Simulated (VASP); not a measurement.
# Levels of zincblende GaN at Γ from an sp³ nearest-neighbour tight-binding model

Tight-binding models are used for quantum wells and alloys whose cells are too large for a plane-wave calculation, and their parameters are usually fitted to known bands. The problem set here is how far one gets for zincblende GaN without such a fit. The term values are those of free atoms, the s-s hopping comes from the free-electron limit, and the p-p hopping is scaled as $d^{-2}$ from carbon in the diamond structure. Since the gap of zincblende GaN is direct at Γ, the levels there include both band edges.

| quantity | symbol | value | unit | origin |
| --- | --- | --- | --- | --- |
| bond length | $d$ | 1.952 | Å | from the cell |
| s level of N | $\varepsilon_s^a$ | −0.6762 | Ha | tabulated LDA level of the free atom (pymatgen's element data) |
| p level of N | $\varepsilon_p^a$ | −0.2663 | Ha | tabulated LDA level of the free atom (pymatgen's element data) |
| s level of Ga | $\varepsilon_s^c$ | −0.328 | Ha | tabulated LDA level of the free atom (pymatgen's element data) |
| p level of Ga | $\varepsilon_p^c$ | −0.1016 | Ha | tabulated LDA level of the free atom (pymatgen's element data) |
| bond length of C | $d_0$ | 1.544 | Å | from the cell |
| separation of the threefold conduction and valence levels at Γ in C | $2E_{xx}^0$ | 5.590 | eV | computed [1] |

[1] Computed: VASP 6.6.1, plane waves and PAW, Kohn-Sham DFT, PBE.

Constants: $\hbar^2/2m_0$ = 3.81 eV Å²; $E_h$ = 27.211 eV.

The starting structures of the calculations behind these data and the later comparison came from the Materials Project (GaN) and the Crystallography Open Database (C).

## Student's solution: the s-like levels

At Γ the s sums on N and Ga are coupled by $4V_{ss}$. For equal atoms the two levels lie $8|V_{ss}|$ apart. Setting this equal to the free-electron energy of the $\langle111\rangle$ waves, I find

$$|V_{ss}|=\frac{9\pi^2}{64}\,\frac{\hbar^2}{m_0d^2},$$

$$4|V_{ss}|=4\times\frac{9\pi^2}{64}\times\frac{3.81}{1.952^2}=5.551\ \text{eV}.$$

Half the difference of the atomic s levels is

$$\delta_s=\frac{(-0.3280+0.6762)\times27.211}{2}=4.737\ \text{eV}.$$

The covalent and polar parts are therefore nearly equal.

## Tutor's comments: the kinetic-energy constant

The formula for $|V_{ss}|$ is right, but the number put into it is not. The coefficient belongs to $\hbar^2/m_0d^2$, while 3.81 eV Å² is $\hbar^2/2m_0$. A check of units cannot show this, because both constants have the same unit. Going back to the matching condition does. The free-electron level is

$$\frac{\hbar^2}{2m_0}\,\frac{9\pi^2}{4d^2}=3.81\times\frac{9\pi^2}{4\times1.952^2}\approx22\ \text{eV},$$

whereas the student's coupling, doubled, gives 11.10 eV.

## Two-by-two problems at Γ

The starting point is $\sum_j H_{ij}c_j=Ec_i$ for one s and three p orbitals on each atom, taken as orthogonal and coupled to nearest neighbours only. At Γ all Bloch phases are one. The direction cosines of the four bonds sum to zero, so s and p decouple. So do the different p directions, because the products of two different cosines also sum to zero. Each squared cosine is 1/3, which leaves

$$\begin{pmatrix}\varepsilon_s^a&4V_{ss}\\4V_{ss}&\varepsilon_s^c\end{pmatrix},\qquad
\begin{pmatrix}\varepsilon_p^a&E_{xx}\\E_{xx}&\varepsilon_p^c\end{pmatrix},\qquad
E_{xx}=\tfrac43V_{pp\sigma}+\tfrac83V_{pp\pi}.$$

The levels lie at the mean of the diagonal terms, plus or minus the root of (half difference)² + (coupling)².

In the empty lattice the bonding s level is the constant wave, and the antibonding one belongs to the eight $\langle111\rangle$ waves. With $a=4d/\sqrt3$,

$$8|V_{ss}|=\frac{\hbar^2}{2m_0}\,3\left(\frac{2\pi}{a}\right)^2,$$

which gives the student's formula and fixes the $d^{-2}$ law for the s-s hopping.

The same eight waves also contain both threefold p-like levels, so the empty lattice gives no p splitting at all. A value of $E_{xx}$ must be taken from a real crystal, and $E_{xx}=E_{xx}^0(d_0/d)^2$ is an assumption. In carbon the two atoms are alike, so the computed separation of the threefold levels is $2E_{xx}^0$.

## The levels reworked

For the s-like pair,

$$4|V_{ss}|=4\times\frac{9\pi^2}{64}\times\frac{2\times3.81}{1.952^2}=11.10\ \text{eV},$$

$$\Gamma_{1c}-\Gamma_{1v}=2\sqrt{4.737^2+11.10^2}=24.14\ \text{eV}.$$

The coupling is more than twice $\delta_s$, so the student's conclusion falls with the number.

For the p-like levels,

$$E_{xx}=\frac{5.590}{2}\left(\frac{1.544}{1.952}\right)^2=1.749\ \text{eV},$$

$$\delta_p=\frac{(-0.1016+0.2663)\times27.211}{2}=2.241\ \text{eV},$$

$$\Gamma_{15c}-\Gamma_{15v}=2\sqrt{2.241^2+1.749^2}=5.685\ \text{eV}.$$

The polarity of the valence top is $\alpha_p=2.241/(5.685/2)=0.79$. The derivative of the lower level with respect to $\varepsilon_p^a$ is the weight on nitrogen, $(1+\alpha_p)/2$, or about nine tenths.

The valence width is the bonding p level less the bonding s level:

$$W=\frac{(-0.2663-0.1016+0.6762+0.3280)\times27.211}{2}-\frac{5.685}{2}+\frac{24.14}{2}.$$

The first term is 8.657 eV, and $W=17.88$ eV. The s-like conduction level then lies at

$$E_0=24.14-17.88=6.260\ \text{eV}$$

above the valence top. This is higher than the p-like conduction level at 5.685 eV, so the model makes the lowest conduction level at Γ p-like.

For comparison, eight free electrons in a cell of volume $a^3/4$, with $a=4.508$ Å and hence $a^3/4=22.90$ Å³, fill a band of width

$$E_F=3.81\left(\frac{3\pi^2\times8}{22.90}\right)^{2/3}=18.09\ \text{eV}.$$

| quantity | by hand | reference | unit | hand value less reference |
| --- | --- | --- | --- | --- |
| separation of the s-like levels, against the Kohn-Sham bands | 24.14 | 17.66 (a) | eV | +6.48 (+37 %) |
| separation of the p-like levels | 5.685 | 10.30 (a) | eV | −4.62 (−45 %) |
| valence width, tight binding | 17.88 | 15.93 (a) | eV | +1.95 (+12.2 %) |
| valence width, free electrons | 18.09 | 15.93 (a) | eV | +2.16 (+13.6 %) |
| s-like conduction level | 6.260 | 1.724 (a) | eV | +4.54 |

(a) Full calculation, as in [1].

## What the Kohn-Sham levels show

The reference is a plane-wave PBE calculation, not a measurement.

**The s-like pair.** The separation is 6.48 eV too large. The polar term is not the main cause, since the matched free-electron separation of about 22 eV already exceeds the reference of 17.66 eV. With $\delta_s$ kept, the coupling would have to be about a third smaller, roughly 7 eV. That is nearer to the student's wrong value than to the right one, so comparison with the reference would not have exposed the mistake.

The reference levels show what the matching leaves out. Measured from the valence bottom, the valence top, the s-like conduction level and the p-like conduction level lie at 15.93, 17.66 and about 26 eV. The empty lattice puts all three at about 22 eV. The crystal potential spreads this group over some 10 eV, and the matching ignores that spread. In orbital language, excited s states, which the model omits, would push the antibonding s level down.

**The p-like pair.** The separation is 4.62 eV too small. The distance law cannot account for all of this: with carbon's coupling left unscaled, the separation would still be only about 7 eV. A likely further cause is that $V_{pp\sigma}$ and $V_{pp\pi}$ have opposite signs and partly cancel in $E_{xx}$, so a modest change in their ratio between carbon and a strongly polar bond changes the sum greatly. A polar term $\delta_p$ that is too small would act in the same direction. The comparison does not separate the two, and they shift $\alpha_p$ in opposite directions, so 0.79 remains uncertain.

**The valence width.** The miss of 12.2 % flatters the model. The errors in the two separations together would make $W$ about 5.5 eV too large. They are offset by a distance between the centres of the p and s pairs that is about 3.6 eV too small with free-atom term values. The nearby free-electron width gives no independent support, because it knows nothing of the polarity that splits the nitrogen 2s band from the upper valence bands.

**The conduction edge.** $E_0$ is a small difference of two large numbers, and a tenth of either is already larger than the reference value of 1.724 eV. Semilocal functionals place such a gap too low, roughly by one to two eV, so a comparison with experiment would narrow the 4.54 eV miss but not remove it. The filled gallium 3d shell, absent from the model, would push the valence top up and lower $E_0$, but it would worsen both the valence width and the p-like separation. The order of the conduction levels is also wrong, since the reference has the s-like level far below the p-like one. For GaN, then, these unfitted parameters give a valence width of the right size through cancelling errors, and they cannot be used for the conduction edge.

Wall times in the study that this comes from, which may hold more runs than are used here (VASP, SCF and bands, PBE, 2 atoms), on shared hosts:

| formula | k-mesh | cutoff | hardware | wall time |
| --- | --- | --- | --- | --- |
| GaN | 8×8×8 | 450 eV | 8 MPI ranks of Intel Xeon 6975P-C (Granite Rapids) | 2.8 s |
| C | 7×7×7 | 520 eV | 4 MPI ranks of AMD EPYC 7R43 (Zen 3) | 12 s |
